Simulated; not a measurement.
# Angle-resolved view of bilayer T-CdI2, part 3 of 3

Aim: the bands that angle-resolved photoemission would see on bilayer T-CdI2, and the vacuum level. Spin–orbit coupling is left out of the bands unless a step names it.

DFT, PBEsol, plane-wave PAW, default files, scalar-relativistic.

So far, gap on the k-mesh (eV): step 2 (relaxing the atoms) 2.40; step 3 (bands by layer) 2.40.

### Step 4. Field of 0.05 V/Å

A field of 0.05 V/Å is put across the sheets, as a gate would, with the atoms held; the dipole correction keeps the images out.

Input file input.yaml:

```yaml
crystal:
  lattice:
    - [4.2440000002, 0.0, 0.0]
    - [-2.1220000001, 3.6754118138, 0.0]
    - [0.0, 0.0, 25.2775256]
  atoms:
    - { symbol: I, position: [0.3333333333, 0.6666666667, 0.6943067769] }
    - { symbol: Cd, position: [0.0, 0.0, 0.6278310515] }
    - { symbol: I, position: [0.6666666667, 0.3333333333, 0.5614941576] }
    - { symbol: I, position: [0.3333333333, 0.6666666667, 0.4385058424] }
    - { symbol: Cd, position: [0.0, 0.0, 0.3721689485] }
    - { symbol: I, position: [0.6666666667, 0.3333333333, 0.3056932231] }
kpoints:
  mp_grid: { grid: [6, 6, 1] }
  band_path:
    path:
      - [0.3333333333333, 0.3333333333333, 0.0]
      - [0.0, 0.0, 0.0]
      - [0.5, 0.0, 0.0]
      - [0.3333333333333, 0.3333333333333, 0.0]
    npoints: 16
scf:
  occupations: { method: fermi_dirac, width: 0.02 }
  n_extra_bands: 12
hamiltonian:
  xc: pbesol
  pseudopotentials: { kind: paw }
output:
  forces: true
  write_potential: true
  volumetric_format: []
  fatbands: true
efield:
  axis: 3
  dipole_correction: true
  amplitude: 0.05
```

Command:

```
$ dft run input.yaml --threads 4 --pin off --max-ram 11264MiB --backend cpu --events-out ev --progress --plain --runs-dir out
```

Numbers of over 12 decimals in the logs are rounded to 6 here.

The program printed:

```text
[...]
Crystal: 6 atoms, lattice volume = 394.290 Å³
Basis set: ecut = 420 eV, 7675 PW (Γ), exchange–correlation on 60×60×360 points (8 copies of the dense FFT grid, shifted against one another)
Bands: 66, of which v1, the nominal top of the filled ones, is band 54 counted from 1 (53 counted from 0)
Symmetry: 6 space group operations
k-points: 7 of 36 (time reversal used)
[...]
SCF iter   1: F=—  HF=-46101.250132 eV  |F-HF|=—  |Δ(HF+E_count)|=         —  Δρ=1.44e-2  dr2=2.02e0  ethr=1.98e-3  p=0.052 e·Å  D=2.37e-2 V/Å  ΔV_dip=-0.60 eV  dr2_dipole=2.60e-4  V_vac-E_F(+/−)=5.18/4.67 eV  ⟨swp⟩=1.7  Hψ=2841  notcnv=0
efield: sawtooth ramp at fractional position 0.9500 (placed from the atoms, in the widest stretch of the axis that holds none; the zero of the levels goes with the place), width 0.1000; the density the first Hamiltonian is built on has a dipole p = 0.052 e·Å; the dipole correction subtracts the counter field D = 2.37e-2 V/Å, which shifts the + side's vacuum level by -0.60 eV against the − side's; the planar-averaged density in the ramp window peaks in size at 7.6e-6 e/Å³
[...]
SCF iter   2: F=—  HF=-46100.656537 eV  |F-HF|=—  |Δ(HF+E_count)|=   5.94e-1  Δρ=7.53e-3  dr2=2.01e-1  ethr=1.87e-3  p=0.045 e·Å  D=2.05e-2 V/Å  ΔV_dip=-0.52 eV  dr2_dipole=3.03e-5  V_vac-E_F(+/−)=5.46/4.87 eV  ⟨swp⟩=3.9  Hψ=811  notcnv=0
[...]
SCF iter   9: F=-46100.592933 eV  HF=-46100.592933 eV  |F-HF|=4.03e-8  |Δ(HF+E_count)|=   1.37e-7  Δρ=2.64e-6  dr2=3.29e-8  ethr=9.26e-11  p=0.046 e·Å  D=2.11e-2 V/Å  ΔV_dip=-0.53 eV  dr2_dipole=7.90e-11  V_vac-E_F(+/−)=5.35/4.78 eV  ⟨swp⟩=17.3  Hψ=3790  notcnv=0
SCF 1 converged in 9 iterations: F = -46100.592933 eV  dr2 = 3.29e-8
[...]
efield: sawtooth ramp at fractional position 0.9500 (kept from the solve that this one continues, or follows in the run), width 0.1000; the density the first Hamiltonian is built on has a dipole p = 0.046 e·Å; the dipole correction subtracts the counter field D = 2.11e-2 V/Å, which shifts the + side's vacuum level by -0.53 eV against the − side's; the planar-averaged density in the ramp window peaks in size at 7.6e-6 e/Å³
SCF converged after 9 iterations
Free energy (F): -46100.592933 eV
[...]
Internal energy: -46100.592933 eV  (E = F + TS)
E sigma→0 (E₀):  -46100.592933 eV
Fermi energy:    1.658347 eV
Dipole field:    D = 0.021156 V/Å  (p = 0.046098 e·Å, saw-weighted, corrected)
Work function:   not extracted (applied field tilts the vacuum); planar V_es + V_field profile in the machine report
Levels:          The Fermi level and band energies are counted from a zero that moves with the ramp; work functions are not
[...]
--- Forces (eV/Å), atoms counted from 1 ---
  atom   1  I      0.00000000    -0.00000000     0.05595070
  atom   2  Cd     0.00000000     0.00000000     0.04847494
  atom   3  I     -0.00000000     0.00000000     0.03929694
  atom   4  I      0.00000000    -0.00000000    -0.05616864
  atom   5  Cd    -0.00000000    -0.00000000    -0.01340490
  atom   6  I     -0.00000000     0.00000000    -0.07414854
  max |Σ_I F_I| component: 5.02e-7 eV/Å
--- Band table (eV; the first three rows and the last of 7) ---
  k-point 0: bands = [... 50 lower, 0.3070, 0.3070, 0.4309, 0.4309, 3.1022, 3.7824, 4.7330, 4.8090, ... 8 higher]
  k-point 1: bands = [... 50 lower, -0.2383, 0.2705, 0.3117, 0.4524, 3.7242, 3.9368, 5.4193, 5.5804, ... 8 higher]
  k-point 2: bands = [... 50 lower, -0.2224, 0.1220, 0.1925, 0.3736, 3.1310, 3.4955, 5.4962, 5.5974, ... 8 higher]
  k-point 6: bands = [... 50 lower, -0.4887, -0.4801, 0.1318, 0.1419, 3.2988, 3.8773, 6.2773, 6.2945, ... 8 higher]
```

Run time: 42 s. Hardware: 4 threads of Arm Neoverse V1, shared host; peak memory 1.2 GiB; 2.8 min of CPU time.

Numbers from this step:

```yaml
free_energy: -46100.5929 eV
symmetry_operations: 6
gap_on_the_k_mesh: 2.394 eV
gap_on_the_path: 2.391 eV
least_direct_gap_on_the_path: 2.525 eV
valence_top_on_path: 0.0032 eV
dipole_of_the_cell_along_the_normal: 0.046 e*A
```

Electronic bands along the path, in eV, zero at the valence-band maximum; v1 is the highest filled band, c1 the lowest empty one:

```csv
point,v4,v3,v2,v1,c1,c2
K,-0.94,-0.93,-0.32,-0.31,2.85,3.42
halfway,-0.71,-0.60,-0.43,-0.05,3.31,3.40
Γ,-0.14,-0.14,-0.02,-0.02,2.65,3.33
halfway,-0.79,-0.25,-0.16,-0.03,3.02,3.42
M,-0.61,-0.41,-0.41,-0.13,2.39,2.58
halfway,-0.77,-0.76,-0.41,-0.25,2.83,3.00
K,-0.94,-0.93,-0.32,-0.31,2.85,3.42
```

Side by side:

```csv
quantity,this run,base run,difference
gap on the k-mesh (eV),2.3938,2.4029,-0.00907
```

The path shows an indirect gap of 2.39 eV (valence top between Γ and M, conduction bottom at M). The least direct gap is 2.53 eV.

### Step 5. Field of 0.1 V/Å

A field of 0.1 V/Å is put across the sheets, as a gate would, with the atoms held; the dipole correction keeps the images out.

input.yaml: that of step 4 with these lines changed.

```diff
@@ -35,2 +35,2 @@
   dipole_correction: true
-  amplitude: 0.05
+  amplitude: 0.1
```

The program printed:

```text
[...]
Crystal: 6 atoms, lattice volume = 394.290 Å³
Basis set: ecut = 420 eV, 7675 PW (Γ), exchange–correlation on 60×60×360 points (8 copies of the dense FFT grid, shifted against one another)
Bands: 66, of which v1, the nominal top of the filled ones, is band 54 counted from 1 (53 counted from 0)
Symmetry: 6 space group operations
k-points: 7 of 36 (time reversal used)
[...]
SCF iter   9: F=-46100.596390 eV  HF=-46100.596390 eV  |F-HF|=4.09e-8  |Δ(HF+E_count)|=   1.68e-7  Δρ=2.64e-6  dr2=3.33e-8  ethr=9.26e-11  p=0.092 e·Å  D=4.23e-2 V/Å  ΔV_dip=-1.07 eV  dr2_dipole=3.15e-12  V_vac-E_F(+/−)=5.62/4.47 eV  ⟨swp⟩=19.0  Hψ=3769  notcnv=0
SCF 1 converged in 9 iterations: F = -46100.596390 eV  dr2 = 3.33e-8
[...]
SCF converged after 9 iterations
Free energy (F): -46100.596390 eV
[...]
Internal energy: -46100.596390 eV  (E = F + TS)
E sigma→0 (E₀):  -46100.596390 eV
Fermi energy:    1.658529 eV
Dipole field:    D = 0.042297 V/Å  (p = 0.092165 e·Å, saw-weighted, corrected)
Work function:   not extracted (applied field tilts the vacuum); planar V_es + V_field profile in the machine report
[...]
--- Forces (eV/Å), atoms counted from 1 ---
  atom   1  I      0.00000000    -0.00000000     0.04717314
  atom   2  Cd     0.00000000     0.00000000     0.06599362
  atom   3  I      0.00000000     0.00000000     0.03061093
  atom   4  I     -0.00000000    -0.00000000    -0.06432457
  atom   5  Cd    -0.00000000    -0.00000000     0.00408143
  atom   6  I     -0.00000000     0.00000000    -0.08353652
  max |Σ_I F_I| component: 1.98e-6 eV/Å
--- Band table (eV; the first three rows and the last of 7) ---
  k-point 0: bands = [... 50 lower, 0.2945, 0.2945, 0.4484, 0.4484, 3.0976, 3.7856, 4.7098, 4.8320, ... 8 higher]
  k-point 1: bands = [... 50 lower, -0.2280, 0.2587, 0.3134, 0.4651, 3.7123, 3.9477, 5.4000, 5.5965, ... 8 higher]
  k-point 2: bands = [... 50 lower, -0.2246, 0.1128, 0.1966, 0.3830, 3.1241, 3.5017, 5.4752, 5.6157, ... 8 higher]
  k-point 6: bands = [... 50 lower, -0.4967, -0.4795, 0.1305, 0.1506, 3.2942, 3.8812, 6.2647, 6.2988, ... 8 higher]
```

It took 44 s on 4 threads; peak memory 1.2 GiB.

This step gave:

```
free energy                         : -46100.5964 eV
Fermi energy                        : 1.659 eV
gap on the k-mesh                   : 2.369 eV
gap on the path                     : 2.364 eV
least direct gap on the path        : 2.504 eV
valence top on path                 : 0.0046 eV
dipole of the cell along the normal : 0.092 e*A
```

Electronic bands along the path, in eV, zero at the valence-band maximum; v1 is the highest filled band, c1 the lowest empty one:

```csv
point,v4,v3,v2,v1,c1,c2
K,-0.96,-0.94,-0.34,-0.32,2.83,3.42
halfway,-0.71,-0.61,-0.43,-0.06,3.27,3.40
Γ,-0.17,-0.17,-0.02,-0.02,2.63,3.32
halfway,-0.80,-0.28,-0.17,-0.03,3.00,3.41
M,-0.63,-0.43,-0.41,-0.14,2.37,2.58
halfway,-0.79,-0.77,-0.42,-0.26,2.81,3.00
K,-0.96,-0.94,-0.34,-0.32,2.83,3.42
```

Side by side:

```csv
quantity,this run,base run,difference
gap on the k-mesh (eV),2.3689,2.4029,-0.0340
```

One result that differs is the gap on the k-mesh, 2.37 eV against 2.40 eV.

### Step 6. Field of 0.2 V/Å

A field of 0.2 V/Å is put across the sheets, as a gate would, with the atoms held; the dipole correction keeps the images out.

input.yaml: that of step 5 with these lines changed.

```diff
@@ -35,2 +35,2 @@
   dipole_correction: true
-  amplitude: 0.1
+  amplitude: 0.2
```

The program printed:

```text
[...]
Crystal: 6 atoms, lattice volume = 394.290 Å³
Basis set: ecut = 420 eV, 7675 PW (Γ), exchange–correlation on 60×60×360 points (8 copies of the dense FFT grid, shifted against one another)
Bands: 66, of which v1, the nominal top of the filled ones, is band 54 counted from 1 (53 counted from 0)
Symmetry: 6 space group operations
k-points: 7 of 36 (time reversal used)
[...]
SCF iter   9: F=-46100.610216 eV  HF=-46100.610216 eV  |F-HF|=4.71e-8  |Δ(HF+E_count)|=   1.81e-7  Δρ=2.43e-6  dr2=2.88e-8  ethr=9.26e-11  p=0.184 e·Å  D=8.46e-2 V/Å  ΔV_dip=-2.14 eV  dr2_dipole=5.42e-12  V_vac-E_F(+/−)=6.16/3.87 eV  ⟨swp⟩=19.6  Hψ=3866  notcnv=0
SCF 1 converged in 9 iterations: F = -46100.610216 eV  dr2 = 2.88e-8
[...]
SCF converged after 9 iterations
Free energy (F): -46100.610216 eV
[...]
Internal energy: -46100.610216 eV  (E = F + TS)
E sigma→0 (E₀):  -46100.610216 eV
Fermi energy:    1.659343 eV
Dipole field:    D = 0.084611 V/Å  (p = 0.184366 e·Å, saw-weighted, corrected)
Work function:   not extracted (applied field tilts the vacuum); planar V_es + V_field profile in the machine report
[...]
--- Forces (eV/Å), atoms counted from 1 ---
  atom   1  I      0.00000000    -0.00000000     0.03018863
  atom   2  Cd     0.00000000     0.00000000     0.10114144
  atom   3  I     -0.00000000     0.00000000     0.01269650
  atom   4  I     -0.00000000    -0.00000000    -0.08007139
  atom   5  Cd     0.00000000    -0.00000000     0.03896123
  atom   6  I     -0.00000000     0.00000000    -0.10289730
  max |Σ_I F_I| component: 1.91e-5 eV/Å
--- Band table (eV; the first three rows and the last of 7) ---
  k-point 0: bands = [... 50 lower, 0.2692, 0.2692, 0.4984, 0.4984, 3.0796, 3.7978, 4.6572, 4.8838, ... 8 higher]
  k-point 1: bands = [... 50 lower, -0.1907, 0.2226, 0.3201, 0.5054, 3.6730, 3.9833, 5.3398, 5.6414, ... 8 higher]
  k-point 2: bands = [... 50 lower, -0.2327, 0.0812, 0.2125, 0.4154, 3.0987, 3.5243, 5.4196, 5.6600, ... 8 higher]
  k-point 6: bands = [... 50 lower, -0.5196, -0.4850, 0.1348, 0.1748, 3.2765, 3.8963, 6.2320, 6.2988, ... 8 higher]
```

Elapsed: 43 s, on 4 threads; peak memory 1.2 GiB.

Numbers from this step:

```yaml
free_energy: -46100.6102 eV
gap_on_the_k_mesh: 2.289 eV
gap_on_the_path: 2.282 eV
least_direct_gap_on_the_path: 2.435 eV
valence_top_on_path: 0.0076 eV
dipole_of_the_cell_along_the_normal: 0.184 e*A
```

Electronic bands along the path, in eV, zero at the valence-band maximum; v1 is the highest filled band, c1 the lowest empty one:

```csv
point,v4,v3,v2,v1,c1,c2
K,-1.02,-0.99,-0.37,-0.33,2.77,3.39
halfway,-0.73,-0.68,-0.45,-0.08,3.18,3.42
Γ,-0.24,-0.24,-0.01,-0.01,2.57,3.29
halfway,-0.83,-0.35,-0.20,-0.04,2.93,3.39
M,-0.71,-0.50,-0.42,-0.14,2.29,2.58
halfway,-0.85,-0.82,-0.44,-0.28,2.73,3.00
K,-1.02,-0.99,-0.37,-0.33,2.77,3.39
```

Side by side:

```csv
quantity,this run,base run,difference
gap on the k-mesh (eV),2.2894,2.4029,-0.114
```

The two runs differ clearly in the gap on the k-mesh: 2.29 eV against 2.40 eV.

### Step 7. Field of 0.3 V/Å

A field of 0.3 V/Å is put across the sheets, as a gate would, with the atoms held; the dipole correction keeps the images out.

input.yaml: that of step 6 with these lines changed.

```diff
@@ -35,2 +35,2 @@
   dipole_correction: true
-  amplitude: 0.2
+  amplitude: 0.3
```

The program printed:

```text
[...]
Crystal: 6 atoms, lattice volume = 394.290 Å³
Basis set: ecut = 420 eV, 7675 PW (Γ), exchange–correlation on 60×60×360 points (8 copies of the dense FFT grid, shifted against one another)
Bands: 66, of which v1, the nominal top of the filled ones, is band 54 counted from 1 (53 counted from 0)
Symmetry: 6 space group operations
k-points: 7 of 36 (time reversal used)
[...]
SCF iter   9: F=-46100.633266 eV  HF=-46100.633266 eV  |F-HF|=4.67e-8  |Δ(HF+E_count)|=   1.65e-7  Δρ=2.52e-6  dr2=3.23e-8  ethr=9.26e-11  p=0.277 e·Å  D=1.27e-1 V/Å  ΔV_dip=-3.21 eV  dr2_dipole=4.34e-10  V_vac-E_F(+/−)=6.70/3.27 eV  ⟨swp⟩=19.7  Hψ=3828  notcnv=0
SCF 1 converged in 9 iterations: F = -46100.633266 eV  dr2 = 3.23e-8
[...]
SCF converged after 9 iterations
Free energy (F): -46100.633266 eV
[...]
Internal energy: -46100.633266 eV  (E = F + TS)
E sigma→0 (E₀):  -46100.633266 eV
Fermi energy:    1.660374 eV
Dipole field:    D = 0.126975 V/Å  (p = 0.276676 e·Å, saw-weighted, corrected)
Work function:   not extracted (applied field tilts the vacuum); planar V_es + V_field profile in the machine report
[...]
--- Forces (eV/Å), atoms counted from 1 ---
  atom   1  I      0.00000000    -0.00000000     0.01401533
  atom   2  Cd     0.00000000     0.00000000     0.13629747
  atom   3  I      0.00000000     0.00000000    -0.00588712
  atom   4  I     -0.00000000    -0.00000000    -0.09506680
  atom   5  Cd     0.00000000    -0.00000000     0.07372358
  atom   6  I     -0.00000000     0.00000000    -0.12304761
  max |Σ_I F_I| component: 3.48e-5 eV/Å
--- Band table (eV; the first three rows and the last of 7) ---
  k-point 0: bands = [... 50 lower, 0.2659, 0.2659, 0.5561, 0.5561, 3.0510, 3.8166, 4.6029, 4.9368, ... 8 higher]
  k-point 1: bands = [... 50 lower, -0.1398, 0.1809, 0.3310, 0.5551, 3.6223, 4.0276, 5.2554, 5.6709, ... 8 higher]
  k-point 2: bands = [... 50 lower, -0.2440, 0.0395, 0.2370, 0.4584, 3.0617, 3.5566, 5.3554, 5.7041, ... 8 higher]
  k-point 6: bands = [... 50 lower, -0.5506, -0.4986, 0.1473, 0.2070, 3.2487, 3.9195, 6.1903, 6.2874, ... 8 higher]
```

Elapsed: 43 s, on 4 threads; peak memory 1.2 GiB.

Numbers from this step:

```yaml
free_energy: -46100.6333 eV
fermi_energy: 1.660 eV
gap_on_the_k_mesh: 2.189 eV
gap_on_the_path: 2.179 eV
least_direct_gap_on_the_path: 2.345 eV
valence_top_on_path: 0.0102 eV
dipole_of_the_cell_along_the_normal: 0.277 e*A
```

Electronic bands along the path, in eV, zero at the valence-band maximum; v1 is the highest filled band, c1 the lowest empty one:

```csv
point,v4,v3,v2,v1,c1,c2
K,-1.11,-1.05,-0.41,-0.35,2.69,3.36
halfway,-0.77,-0.72,-0.47,-0.11,3.07,3.42
Γ,-0.29,-0.29,0.00,0.00,2.50,3.26
halfway,-0.87,-0.44,-0.24,-0.04,2.85,3.37
M,-0.80,-0.59,-0.42,-0.15,2.19,2.57
halfway,-0.94,-0.90,-0.46,-0.30,2.62,2.99
K,-1.11,-1.05,-0.41,-0.35,2.69,3.36
```

Side by side:

```csv
quantity,this run,base run,difference
gap on the k-mesh (eV),2.1894,2.4029,-0.213
```

The two runs differ clearly in the gap on the k-mesh: 2.19 eV against 2.40 eV.

### Step 8. Field of 0.4 V/Å

A field of 0.4 V/Å is put across the sheets, as a gate would, with the atoms held; the dipole correction keeps the images out.

input.yaml: that of step 7 with these lines changed.

```diff
@@ -35,2 +35,2 @@
   dipole_correction: true
-  amplitude: 0.3
+  amplitude: 0.4
```

The program printed:

```text
[...]
Crystal: 6 atoms, lattice volume = 394.290 Å³
Basis set: ecut = 420 eV, 7675 PW (Γ), exchange–correlation on 60×60×360 points (8 copies of the dense FFT grid, shifted against one another)
Bands: 66, of which v1, the nominal top of the filled ones, is band 54 counted from 1 (53 counted from 0)
Symmetry: 6 space group operations
k-points: 7 of 36 (time reversal used)
[...]
SCF iter   9: F=-46100.665547 eV  HF=-46100.665547 eV  |F-HF|=4.62e-8  |Δ(HF+E_count)|=   1.23e-7  Δρ=2.65e-6  dr2=3.79e-8  ethr=9.26e-11  p=0.369 e·Å  D=1.69e-1 V/Å  ΔV_dip=-4.28 eV  dr2_dipole=1.00e-9  V_vac-E_F(+/−)=7.24/2.67 eV  ⟨swp⟩=18.7  Hψ=3992  notcnv=0
SCF 1 converged in 9 iterations: F = -46100.665547 eV  dr2 = 3.79e-8
[...]
SCF converged after 9 iterations
Free energy (F): -46100.665547 eV
[...]
Internal energy: -46100.665547 eV  (E = F + TS)
E sigma→0 (E₀):  -46100.665547 eV
Fermi energy:    1.661352 eV
Dipole field:    D = 0.169376 V/Å  (p = 0.369068 e·Å, saw-weighted, corrected)
Work function:   not extracted (applied field tilts the vacuum); planar V_es + V_field profile in the machine report
[...]
--- Forces (eV/Å), atoms counted from 1 ---
  atom   1  I      0.00000000    -0.00000000    -0.00132665
  atom   2  Cd     0.00000000    -0.00000000     0.17141560
  atom   3  I     -0.00000000     0.00000000    -0.02509997
  atom   4  I     -0.00000000    -0.00000000    -0.10927137
  atom   5  Cd     0.00000000    -0.00000000     0.10829031
  atom   6  I      0.00000000     0.00000000    -0.14396131
  max |Σ_I F_I| component: 4.66e-5 eV/Å
--- Band table (eV; the first three rows and the last of 7) ---
  k-point 0: bands = [... 50 lower, 0.2858, 0.2858, 0.6169, 0.6169, 3.0132, 3.8398, 4.5485, 4.9880, ... 8 higher]
  k-point 1: bands = [... 50 lower, -0.0849, 0.1418, 0.3460, 0.6087, 3.5659, 4.0747, 5.1209, 5.4634, ... 8 higher]
  k-point 2: bands = [... 50 lower, -0.2561, -0.0065, 0.2681, 0.5066, 3.0170, 3.5946, 5.2832, 5.7434, ... 8 higher]
  k-point 6: bands = [... 50 lower, -0.5880, -0.5184, 0.1665, 0.2454, 3.2130, 3.9489, 6.1407, 6.2649, ... 8 higher]
```

Wall time 44 s (4 threads); peak memory 1.2 GiB.

Numbers from this step:

```
free energy                         : -46100.6655 eV
Fermi energy                        : 1.661 eV
gap on the k-mesh                   : 2.075 eV
gap on the path                     : 2.068 eV
least direct gap on the path        : 2.244 eV
valence top on path                 : 0.0066 eV
dipole of the cell along the normal : 0.369 e*A
```

The electronic bands at the labelled points (eV, zero at the valence-band maximum; v1 is the highest filled band, c1 the lowest empty one):

```csv
point,v4,v3,v2,v1,c1,c2,c3
K,-1.21,-1.14,-0.45,-0.37,2.60,3.33,5.52
halfway,-0.86,-0.75,-0.49,-0.15,2.95,3.41,4.99
Γ,-0.33,-0.33,0.00,0.00,2.40,3.22,3.93
halfway,-0.91,-0.55,-0.28,-0.05,2.74,3.35,4.61
M,-0.91,-0.70,-0.43,-0.17,2.08,2.56,4.56
halfway,-1.03,-0.98,-0.49,-0.32,2.51,2.98,5.25
K,-1.21,-1.14,-0.45,-0.37,2.60,3.33,5.52
```

The two runs compared:

```csv
quantity,this run,base run,difference
gap on the k-mesh (eV),2.0750,2.4029,-0.328
```

One result that differs is the gap on the k-mesh, 2.07 eV against 2.40 eV.

### Step 9. Summary of results

| Quantity | Value |
| --- | --- |
| ionisation potential | 6.29 eV |
| electron affinity (Kohn–Sham) | 3.88 eV |

**Reading.** The valence top of bilayer T-CdI2 lies 6.29 eV below the vacuum and the lowest empty level 3.88 eV. The gap on the path is indirect, from a point between Γ and M to M. At 21.2 eV the valence spectrum has its highest listed peaks within 9.95 eV at 0.3 eV (I 5p), 0.7 eV (I 5p), 1.4 eV (I 5p), 1.9 eV (I 5p) and 7.4 eV (Cd 4d). At 1486.7 eV the valence spectrum has its highest listed peak within 13 eV at 7.4 eV (Cd 4d). The shell named is the one with most of the intensity, cross sections included, not always the one with most states there. In the main run, from 1486.7 eV towards hard X-rays the I 5s share grows by 20 points, as its cross section falls more slowly with photon energy than those of the shells it gains on. With a field of 0.4 V/Å along the normal, the gap moves from 2.40 to 2.07 eV. The in-plane lattice is the parent's, not this functional's own, and band edges are sensitive to such strain. Semilocal functionals put filled localised shells such as Cd 4d too near the top of the filled states. Spin–orbit coupling is left out, which matters for the heavy atoms here. The affinity uses the Kohn–Sham gap, which is too small, so the true affinity is lower and the true ionisation potential usually higher.

[Logs are printed without paths, hosts, clocks, repeated set-up lines and the standing remarks that a program may print on its own settings, such as how far it seeks lower states.]

[Hosts, paths, dates, database ids (printed as entryN), source tags and the programs' standing remarks are cut or masked in the printed files.]

[Maps of the electrostatic potential energy from the program leave out the sawtooth potential of an applied field or a dipole correction, so their vacuum need not be flat; work functions include it.]
